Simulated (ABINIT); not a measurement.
# KBr (Pm-3m): G0W0 with ABINIT, start to end, part 2 of 3

Wanted: ground state, empty states, screening and self-energy for KBr (Pm-3m).

ABINIT 10.8.3; LDA and many-body steps on it, plane waves. Known limits of the many-body steps: not at the basis limit; no spin-orbit coupling; coarse k mesh.

So far. Step 2 (Ground state): The gap is indirect, with the least direct gap 0.27 eV higher.

### Step 3. Bands along the symmetry lines

Level of this step: DFT, LDA, plane waves, norm-conserving pseudopotentials (ABINIT).

Levels along a band path, at the cheap level, show where the edges lie and whether the meshes to come will hold them.

The input, run.abi:

```
acell 3*1.0 Angstrom
rprim 
  4.043499000000 0.000000000000 0.000000000000
  0.000000000000 4.043499000000 0.000000000000
  0.000000000000 0.000000000000 4.043499000000
ntypat 2
znucl 19 35
natom 2
typat 1 2
xred 
  0.000000000000 0.000000000000 0.000000000000
  0.500000000000 0.500000000000 0.500000000000
pp_dirpath "pseudos"
pseudos "K.upf, Br.upf"
ecut 32
iscf -2
irdden 1
kptopt 0
nkpt 50
kpt 
  0.00000000 0.00000000 0.00000000
  0.00000000 0.06250000 0.00000000
  0.00000000 0.12500000 0.00000000
  0.00000000 0.18750000 0.00000000
  0.00000000 0.25000000 0.00000000
  0.00000000 0.31250000 0.00000000
  0.00000000 0.37500000 0.00000000
  0.00000000 0.43750000 0.00000000
  0.00000000 0.50000000 0.00000000
  0.06250000 0.50000000 0.00000000
  0.12500000 0.50000000 0.00000000
  0.18750000 0.50000000 0.00000000
  0.25000000 0.50000000 0.00000000
  0.31250000 0.50000000 0.00000000
  0.37500000 0.50000000 0.00000000
  0.43750000 0.50000000 0.00000000
  0.50000000 0.50000000 0.00000000
  0.43750000 0.43750000 0.00000000
  0.37500000 0.37500000 0.00000000
  0.31250000 0.31250000 0.00000000
  0.25000000 0.25000000 0.00000000
  0.18750000 0.18750000 0.00000000
  0.12500000 0.12500000 0.00000000
  0.06250000 0.06250000 0.00000000
  0.00000000 0.00000000 0.00000000
  0.06250000 0.06250000 0.06250000
  0.12500000 0.12500000 0.12500000
  0.18750000 0.18750000 0.18750000
  0.25000000 0.25000000 0.25000000
  0.31250000 0.31250000 0.31250000
  0.37500000 0.37500000 0.37500000
  0.43750000 0.43750000 0.43750000
  0.50000000 0.50000000 0.50000000
  0.43750000 0.50000000 0.43750000
  0.37500000 0.50000000 0.37500000
  0.31250000 0.50000000 0.31250000
  0.25000000 0.50000000 0.25000000
  0.18750000 0.50000000 0.18750000
  0.12500000 0.50000000 0.12500000
  0.06250000 0.50000000 0.06250000
  0.00000000 0.50000000 0.00000000
  0.50000000 0.50000000 0.50000000
  0.50000000 0.50000000 0.43750000
  0.50000000 0.50000000 0.37500000
  0.50000000 0.50000000 0.31250000
  0.50000000 0.50000000 0.25000000
  0.50000000 0.50000000 0.18750000
  0.50000000 0.50000000 0.12500000
  0.50000000 0.50000000 0.06250000
  0.50000000 0.50000000 0.00000000
istwfk *1
nband 15
nbdbuf 2
tolwfr 1e-08
nstep 40
prtwf 0
prtvol 0
indata_prefix "in"
outdata_prefix "out"
tmpdata_prefix "tmp"
```

The run is started by

```sh
$ OMP_NUM_THREADS=1 mpirun -n 4 abinit run.abi > log
```

Numbers of over 12 decimals in the logs are rounded to 6 here.

Output:

```text
.Version 10.8.3 of ABINIT. v10.8.2 released Aug 2026.

 Symmetries : space group Pm -3 m (#221); Bravais cP (primitive cubic)
[... echo of the input left out ...]
== DATASET  1 ==================================================================
-   mpi_nproc: 4, omp_nthreads: 1 (-1 if OMP is not activated)

--- !DatasetInfo
iteration_state: {dtset: 1, }
dimensions: {natom: 2, nkpt: 50, mband: 15, nsppol: 1, nspinor: 1, nspden: 1, mpw: 3900, }
cutoff_energies: {ecut:  32.0, pawecutdg:  -1.0, }
electrons: {nelect:   1.60000000E+01, charge:   0.00000000E+00, occopt:   1.00000000E+00, tsmear:   1.00000000E-02, }

 Real(R)+Recip(G) space primitive vectors, cartesian coordinates (Bohr,Bohr^-1):
 R(1)=  7.6411057  0.0000000  0.0000000  G(1)=  0.1308711  0.0000000  0.0000000
 R(2)=  0.0000000  7.6411057  0.0000000  G(2)=  0.0000000  0.1308711  0.0000000
 R(3)=  0.0000000  0.0000000  7.6411057  G(3)=  0.0000000  0.0000000  0.1308711
 Unit cell volume ucvol=  4.4613739E+02 bohr^3
 Angles (23,13,12)=  9.00000000E+01  9.00000000E+01  9.00000000E+01 degrees

 getcut: wavevector=  0.0000  0.0000  0.0000  ngfft=  40  40  40
         ecut(hartree)=     32.000   => boxcut(ratio)=   2.05572

--- Pseudopotential description ------------------------------------------------
- K Generated using ONCVPSP code by D. R. Hamann
- 19.00000   9.00000  180309                  znucl, zion, pspdat
12 -1012 2 -1 2170                            pspcod,pspxc,lmax,lloc,mmax
     nproj     2     2     2
  pspatm : epsatm=    8.21740868
         --- l  ekb(1:nproj) -->
             0   10.940065    0.829722
             1    4.437415    0.568178
             2   -3.386874   -1.066382
 pspatm: atomic psp has been read  and splines computed

- Br Generated using ONCVPSP code by D. R. Hamann
- 35.00000   7.00000  180309                  znucl, zion, pspdat
12 -1012 2 -1 1084                            pspcod,pspxc,lmax,lloc,mmax
     nproj     2     2     2
  pspatm : epsatm=   10.24179696
         --- l  ekb(1:nproj) -->
[...]
pspatm: atomic psp has been read  and splines computed

--------------------------------------------------------------------------------

================================================================================
 prteigrs : about to open file out_EIG
 Non-SCF case, kpt    1 (  0.00000  0.00000  0.00000), residuals and eigenvalues=
  5.40E-09  8.34E-09  1.90E-09  2.81E-09  6.07E-09  2.79E-09  4.18E-09  8.68E-09
  6.27E-09  2.71E-09  7.16E-09  6.80E-09  9.85E-09  1.15E-06  4.07E-07
 -1.0065E+00 -4.3803E-01 -4.0435E-01 -4.0435E-01 -4.0435E-01  2.4475E-02
  2.4475E-02  2.4475E-02  1.6197E-01  2.3988E-01  2.3988E-01  3.8272E-01
[...]
Non-SCF case, kpt    2 (  0.00000  0.06250  0.00000), residuals and eigenvalues=
  9.87E-09  6.56E-09  4.15E-09  5.93E-09  2.68E-09  6.95E-09  2.12E-09  4.55E-09
[...]
7.88E-09  6.59E-09  2.82E-09  7.71E-09  4.22E-09  6.45E-09  1.57E-09  3.35E-09
  6.81E-09  4.18E-09  9.61E-09  5.08E-09  6.93E-09  8.00E-09  6.26E-06
[...]
Non-SCF case, kpt   49 (  0.50000  0.50000  0.06250), residuals and eigenvalues=
[...]
Non-SCF case, kpt   50 (  0.50000  0.50000  0.00000), residuals and eigenvalues=
[...]
-1.0057E+00 -4.2910E-01 -4.0995E-01 -4.0995E-01 -4.0300E-01 -1.7839E-02
 -1.7839E-02  3.4326E-02  2.1484E-01  2.6362E-01  3.2307E-01  3.2307E-01
[...]
--- !ResultsGS
iteration_state: {dtset: 1, }
comment   : Summary of ground state results
lattice_vectors:
- [  7.6411057,   0.0000000,   0.0000000, ]
- [  0.0000000,   7.6411057,   0.0000000, ]
- [  0.0000000,   0.0000000,   7.6411057, ]
lattice_lengths: [   7.64111,    7.64111,    7.64111, ]
lattice_angles: [ 90.000,  90.000,  90.000, ] # degrees, (23, 13, 12)
lattice_volume:   4.4613739E+02
convergence: {deltae:  0.000E+00, res2:  0.000E+00, residm:  9.989E-09, diffor:  0.000E+00, }
etotal    :  -4.58274538E+01
entropy   :   0.00000000E+00
fermie    :   3.43260101E-02
cartesian_stress_tensor: null
pressure_GPa: null
xred      :
- [  0.0000E+00,   0.0000E+00,   0.0000E+00,  K]
- [  5.0000E-01,   5.0000E-01,   5.0000E-01, Br]
cartesian_forces: null
force_length_stats: {min: null, max: null, mean: null, }

 Integrated electronic density in atomic spheres:
 ------------------------------------------------
 Atom  Sphere_radius  Integrated_density
[...]
================================================================================

 ----iterations are completed or convergence reached----

 Mean square residual over all n,k,spin=   61.713E-10; max=  99.886E-10
 reduced coordinates (array xred) for    2 atoms
       0.000000000000      0.000000000000      0.000000000000
       0.500000000000      0.500000000000      0.500000000000

 cartesian coordinates (angstrom) at end:
    1      0.000000     0.000000     0.000000
    2      2.021749     2.021749     2.021749
 length scales=  1.889726125908  1.889726125908  1.889726125908 bohr
              =  1.000000000000  1.000000000000  1.000000000000 angstroms
 prteigrs : about to open file out_EIG
 Eigenvalues (hartree) for nkpt=  50  k points:
 kpt#   1, nband= 15, wtk=  1.00000, kpt=  0.0000  0.0000  0.0000 (reduced coord)
[...]
kpt#   2, nband= 15, wtk=  1.00000, kpt=  0.0000  0.0625  0.0000 (reduced coord)
[...]
kpt#   3, nband= 15, wtk=  1.00000, kpt=  0.0000  0.1250  0.0000 (reduced coord)
[...]
kpt#  49, nband= 15, wtk=  1.00000, kpt=  0.5000  0.5000  0.0625 (reduced coord)
  -1.00566   -0.42893   -0.40990   -0.40990   -0.40322   -0.01789   -0.01789    0.03162
   0.21699    0.26821    0.32168    0.32168    0.39708    0.39708    0.42833
 kpt#  50, nband= 15, wtk=  1.00000, kpt=  0.5000  0.5000  0.0000 (reduced coord)
  -1.00568   -0.42910   -0.40995   -0.40995   -0.40300   -0.01784   -0.01784    0.03433
   0.21484    0.26362    0.32307    0.32307    0.39809    0.39810    0.43185

== END DATASET(S) ==============================================================
================================================================================

 -outvars: echo values of variables after computation  --------
            nband          15
             nkpt          50
          spgroup         221
 [... the other variables as echoed above ...]

 Calculation completed.
```

Elapsed: 16 s, on 4 MPI ranks of Arm Neoverse V1, shared host; peak memory 0.29 GiB.

Numbers from this step:

```
gap                        : 3.473 eV
k of the valence top       : 0.5, 0.5, 0
k of the conduction bottom : 0, 0, 0
least direct gap           : 3.741 eV
```

The gap is 3.473 eV, as in the run before at this level.

The electronic bands at the labelled points (eV, zero at the top of the highest filled band; v1 is the highest filled band, c1 the lowest empty one):

```csv
point,v4,v3,v2,v1,c1,c2,c3,c4
Γ,-11.94,-0.27,-0.27,-0.27,3.47,5.59,5.59,9.48
halfway,-11.87,-1.29,-0.26,-0.26,4.70,6.06,6.70,9.34
X,-11.79,-2.02,-0.24,-0.24,6.14,6.90,7.35,8.72
halfway,-11.91,-1.74,-0.90,-0.13,5.87,6.38,8.00,8.49
M,-11.90,-1.42,-1.42,0.00,4.91,6.24,7.86,7.86
halfway,-11.85,-1.25,-0.94,-0.19,5.44,6.33,7.40,8.55
Γ,-11.94,-0.27,-0.27,-0.27,3.47,5.59,5.59,9.48
halfway,-11.87,-1.09,-0.93,-0.93,6.31,7.14,7.14,7.80
R,-12.05,-1.46,-1.46,-1.46,7.11,7.11,7.11,9.17
halfway,-11.97,-1.59,-0.92,-0.81,6.29,6.88,7.35,8.17
X,-11.79,-2.02,-0.24,-0.24,6.14,6.90,7.35,8.72
jump to R,-12.05,-1.46,-1.46,-1.46,7.11,7.11,7.11,9.17
halfway,-11.98,-1.44,-1.44,-0.82,5.78,7.43,7.43,7.77
M,-11.90,-1.42,-1.42,0.00,4.91,6.24,7.86,7.86
```

The electronic bands as a text plot (rows in eV, shown from -8.0 to 8.5 only):

```
    8.1 |           ++++++++            ++ ++     +++       +   +
    7.4 |     ++++++        ++          +++++++++++++   ++++++++
    6.8 |   +++++++           +       ++  ++++  ++++++++++++   +
    6.1 | ++++ +++++++++++++++++++ +++  ++        +++   ++  ++  +
    5.4 |++  ++      +  ++++++  +++   ++                      ++
    4.7 |   +         ++      +      +                          +
    4.0 | ++                   +++ ++
    3.3 |+                        +
    2.6 |
    2.0 |
    1.3 |
    0.6 |
   -0.1 |****************************                 ****     **
   -0.8 | **      ***       ****     ******       ******    ***
   -1.5 |   **      **********            ************    *******
   -2.2 |     ******                                  ****
   -2.9 |
   -3.5 |
   -4.2 |
   -4.9 |
   -5.6 |
   -6.3 |
   -7.0 |
   -7.7 |
         Γ      X      M          Γ            R        X|R     M
```

### Step 4. Empty states on the mesh, 2×2×2 mesh, 55 bands

The sums over transitions need many empty states on a uniform mesh; this step solves for them.

The input, run.abi:

```
acell 3*1.0 Angstrom
rprim 
  4.043499000000 0.000000000000 0.000000000000
  0.000000000000 4.043499000000 0.000000000000
  0.000000000000 0.000000000000 4.043499000000
ntypat 2
znucl 19 35
natom 2
typat 1 2
xred 
  0.000000000000 0.000000000000 0.000000000000
  0.500000000000 0.500000000000 0.500000000000
pp_dirpath "pseudos"
pseudos "K.upf, Br.upf"
ecut 32
ngkpt 2 2 2
nshiftk 1
shiftk 0 0 0
kptopt 1
chksymbreak 0
iscf -2
irdden 1
istwfk *1
nband 55
nbdbuf 4
tolwfr 1e-09
nstep 60
prtvol 0
indata_prefix "in"
outdata_prefix "out"
tmpdata_prefix "tmp"
```

Output:

```text
.Version 10.8.3 of ABINIT. v10.8.2 released Aug 2026.

 Symmetries : space group Pm -3 m (#221); Bravais cP (primitive cubic)
[... echo of the input left out ...]
== DATASET  1 ==================================================================
-   mpi_nproc: 4, omp_nthreads: 1 (-1 if OMP is not activated)

--- !DatasetInfo
iteration_state: {dtset: 1, }
dimensions: {natom: 2, nkpt: 4, mband: 55, nsppol: 1, nspinor: 1, nspden: 1, mpw: 3900, }
cutoff_energies: {ecut:  32.0, pawecutdg:  -1.0, }
electrons: {nelect:   1.60000000E+01, charge:   0.00000000E+00, occopt:   1.00000000E+00, tsmear:   1.00000000E-02, }

 Real(R)+Recip(G) space primitive vectors, cartesian coordinates (Bohr,Bohr^-1):
 R(1)=  7.6411057  0.0000000  0.0000000  G(1)=  0.1308711  0.0000000  0.0000000
 R(2)=  0.0000000  7.6411057  0.0000000  G(2)=  0.0000000  0.1308711  0.0000000
 R(3)=  0.0000000  0.0000000  7.6411057  G(3)=  0.0000000  0.0000000  0.1308711
 Unit cell volume ucvol=  4.4613739E+02 bohr^3
 Angles (23,13,12)=  9.00000000E+01  9.00000000E+01  9.00000000E+01 degrees

 getcut: wavevector=  0.0000  0.0000  0.0000  ngfft=  40  40  40
         ecut(hartree)=     32.000   => boxcut(ratio)=   2.05572

--- Pseudopotential description ------------------------------------------------
- K Generated using ONCVPSP code by D. R. Hamann
- 19.00000   9.00000  180309                  znucl, zion, pspdat
12 -1012 2 -1 2170                            pspcod,pspxc,lmax,lloc,mmax
     nproj     2     2     2
  pspatm : epsatm=    8.21740868
         --- l  ekb(1:nproj) -->
             0   10.940065    0.829722
             1    4.437415    0.568178
             2   -3.386874   -1.066382
 pspatm: atomic psp has been read  and splines computed

- Br Generated using ONCVPSP code by D. R. Hamann
- 35.00000   7.00000  180309                  znucl, zion, pspdat
12 -1012 2 -1 1084                            pspcod,pspxc,lmax,lloc,mmax
     nproj     2     2     2
  pspatm : epsatm=   10.24179696
         --- l  ekb(1:nproj) -->
[...]
pspatm: atomic psp has been read  and splines computed

--------------------------------------------------------------------------------

================================================================================
 prteigrs : about to open file out_EIG
 Non-SCF case, kpt    1 (  0.00000  0.00000  0.00000), residuals and eigenvalues=
  5.12E-10  3.54E-10  1.81E-10  6.93E-10  8.51E-10  1.40E-10  2.90E-10  4.10E-10
  2.80E-10  1.95E-10  9.32E-10  9.28E-11  3.50E-10  8.86E-10  2.05E-10  4.21E-10
  2.78E-10  4.32E-10  6.29E-10  1.90E-10  5.12E-10  8.47E-10  2.27E-10  6.18E-10
[...]
5.70E-10  8.08E-10  4.77E-10  1.15E-07  4.84E-07  2.62E-07  1.02E-04
 -1.0065E+00 -4.3803E-01 -4.0435E-01 -4.0435E-01 -4.0435E-01  2.4475E-02
  2.4475E-02  2.4475E-02  1.6197E-01  2.3988E-01  2.3988E-01  3.8272E-01
  3.8272E-01  3.8272E-01  4.8103E-01  4.8103E-01  5.4582E-01  5.4582E-01
[...]
1.4238E+00  1.4238E+00  1.4238E+00  1.4285E+00  1.4285E+00  1.4285E+00
  1.4636E+00  1.4636E+00  1.4636E+00  1.5338E+00  1.5338E+00  1.5338E+00
  1.6078E+00
 prteigrs : prtvol=0 or 1, do not print more k-points.

--- !ResultsGS
iteration_state: {dtset: 1, }
comment   : Summary of ground state results
lattice_vectors:
- [  7.6411057,   0.0000000,   0.0000000, ]
- [  0.0000000,   7.6411057,   0.0000000, ]
- [  0.0000000,   0.0000000,   7.6411057, ]
lattice_lengths: [   7.64111,    7.64111,    7.64111, ]
lattice_angles: [ 90.000,  90.000,  90.000, ] # degrees, (23, 13, 12)
lattice_volume:   4.4613739E+02
convergence: {deltae:  0.000E+00, res2:  0.000E+00, residm:  9.914E-10, diffor:  0.000E+00, }
etotal    :  -4.58274538E+01
entropy   :   0.00000000E+00
fermie    :   3.43260101E-02
cartesian_stress_tensor: null
pressure_GPa: null
xred      :
- [  0.0000E+00,   0.0000E+00,   0.0000E+00,  K]
- [  5.0000E-01,   5.0000E-01,   5.0000E-01, Br]
cartesian_forces: null
force_length_stats: {min: null, max: null, mean: null, }

 Integrated electronic density in atomic spheres:
 ------------------------------------------------
 Atom  Sphere_radius  Integrated_density
[...]
================================================================================

 ----iterations are completed or convergence reached----

 Mean square residual over all n,k,spin=   47.463E-11; max=  99.142E-11
 reduced coordinates (array xred) for    2 atoms
       0.000000000000      0.000000000000      0.000000000000
       0.500000000000      0.500000000000      0.500000000000

 cartesian coordinates (angstrom) at end:
    1      0.000000     0.000000     0.000000
    2      2.021749     2.021749     2.021749
 length scales=  1.889726125908  1.889726125908  1.889726125908 bohr
              =  1.000000000000  1.000000000000  1.000000000000 angstroms
 prteigrs : about to open file out_EIG
 Eigenvalues (hartree) for nkpt=   4  k points:
 kpt#   1, nband= 55, wtk=  0.12500, kpt=  0.0000  0.0000  0.0000 (reduced coord)
[...]
1.10569    1.10569    1.10569    1.11747    1.11747    1.19457    1.19457    1.19457
   1.19610    1.40974    1.42375    1.42375    1.42375    1.42847    1.42847    1.42847
   1.46362    1.46362    1.46362    1.53376    1.53376    1.53376    1.60778
 prteigrs : prtvol=0 or 1, do not print more k-points.

== END DATASET(S) ==============================================================
================================================================================

 -outvars: echo values of variables after computation  --------
            nband          55
             nkpt           4
          spgroup         221
 [... the other variables as echoed above ...]

 Calculation completed.
```

Wall time 12 s (4 MPI ranks); peak memory 0.26 GiB.

Numbers from this step:

- gap: 3.473 eV
- k of the valence top: 0.5, 0.5, 0
- k of the conduction bottom: 0, 0, 0
- least direct gap: 3.741 eV
- k points computed: 4
- lowest point of the top converged band, above the valence top: 37.99 eV

On this mesh the gap is 3.473 eV.

### Step 5. Screening, 2×2×2 mesh, 51 bands, screening to 106.1 eV

The RPA dielectric matrix is built and inverted for each q.

This step: RPA screening on LDA, plane waves, norm-conserving pseudopotentials.

run.abi, as its differences from that of step 4:

```diff
@@ -20,10 +20,11 @@
 chksymbreak 0
-iscf -2
-irdden 1
 istwfk *1
-nband 55
-nbdbuf 4
-tolwfr 1e-09
-nstep 60
-prtvol 0
+occopt 1
+irdwfk 1
+optdriver 3
+nband 51
+ecuteps 3.9
+inclvkb 2
+awtr 1
+symchi 1
 indata_prefix "in"
```

Output:

```text
.Version 10.8.3 of ABINIT. v10.8.2 released Aug 2026.

 Symmetries : space group Pm -3 m (#221); Bravais cP (primitive cubic)
[... echo of the input left out ...]
== DATASET  1 ==================================================================
-   mpi_nproc: 4, omp_nthreads: 1 (-1 if OMP is not activated)

--- !DatasetInfo
iteration_state: {dtset: 1, }
dimensions: {natom: 2, nkpt: 4, mband: 51, nsppol: 1, nspinor: 1, nspden: 1, mpw: 3900, }
cutoff_energies: {ecut:  32.0, pawecutdg:  -1.0, }
electrons: {nelect:   1.60000000E+01, charge:   0.00000000E+00, occopt:   1.00000000E+00, tsmear:   1.00000000E-02, }

 SCREENING: Calculation of the susceptibility and dielectric matrices

 Based on a program developped by R.W. Godby, V. Olevano, G. Onida, and L. Reining.
 Incorporated in ABINIT by V. Olevano, G.-M. Rignanese, and M. Torrent.
.Using double precision arithmetic ; gwpc =  8

[... cell and pseudopotentials left out ...]
--------------------------------------------------------------------------------

 ==== K-mesh for the wavefunctions ====
 Number of points in the irreducible wedge :     4
[... list of points left out ...]
 Together with 48 symmetry operations and time-reversal symmetry
 yields     8 points in the full Brillouin Zone.

 ==== Q-mesh for the screening function ====
 Number of points in the irreducible wedge :     4
[... list of points left out ...]
 Together with 48 symmetry operations and time-reversal symmetry
 yields     8 points in the full Brillouin Zone.

 setmesh: FFT mesh size selected  =    27x   27x   27
          total number of points  =        19683

 vcoul_init : cutoff-mode = AUXILIARY_FUNCTION
 q-points for optical limit:   1
     1)      0.000010    0.000020    0.000030

- screening: taking advantage of time-reversal symmetry
- Maximum band index for partially occupied states nbvw = 8
- Remaining bands to be divided among processors   nbcw = 43
- Number of bands treated by each node ~10

 Number of electrons calculated from density =   16.0000; Expected =   16.0000
 average of density, n =  0.035863
 r_s =    1.8811
 omega_plasma =   18.2676 [eV]

 calculating chi0 at frequencies [eV] :
  1    0.000000E+00    0.000000E+00
  2    0.000000E+00    1.826759E+01

--------------------------------------------------------------------------------
  q-point number  1        q = ( 0.000000, 0.000000, 0.000000) [r.l.u.]
--------------------------------------------------------------------------------
[... chi0 elements left out ...]
 For q-point:  0.000010 0.000020 0.000030
  dielectric constant =   3.7633
  dielectric constant without local fields =   4.4189

  Average fulfillment of the sum rule on Im[epsilon] for q-point    1 :     59.99  [%]
[... wings left out ...]
  q-point number  2        q = ( 0.500000, 0.000000, 0.000000) [r.l.u.]
--------------------------------------------------------------------------------
[... chi0 elements left out ...]
  Average fulfillment of the sum rule on Im[epsilon] for q-point    2 :     70.48  [%]

 [... 2 further q-points ...]
```

Elapsed: 3.3 s, on 4 MPI ranks; peak memory 0.42 GiB.

Numbers from this step:

* ε∞ with local fields, on this mesh, along the program's q direction: 3.763
* the same without local fields: 4.419
* plasma frequency: 18.27 eV
* plane waves in the screening matrix: 171

Local fields lower ε∞ by 15 %. On a Γ-centred mesh this coarse the value itself is usually too large, while a short band sum pulls it down.

(Continued in part 3 of 3.)

[Paths, hosts, dates, memory and timing lines, banners, echoed tables and standing remarks are left out of the program output.]

[Logs are printed without paths, hosts, clocks, repeated set-up lines and the standing remarks that a program may print on its own settings, such as how far it seeks lower states.]

[Runs of the session that timed out or met a known fault of the program may be left out.]

[Hosts, paths, dates, database ids (printed as entryN), source tags and the programs' standing remarks are cut or masked in the printed files.]

[G0W0 gaps are taken among the corrected bands and points alone; a level outside them can change the order at an edge.]

[Where the unnamed code stands beside ABINIT at settings called matched, ABINIT's density can come from a denser mesh and the files from another edition; pairs whose starting gaps differed by over 0.03 eV were left out, so agreement reads better than it is.]
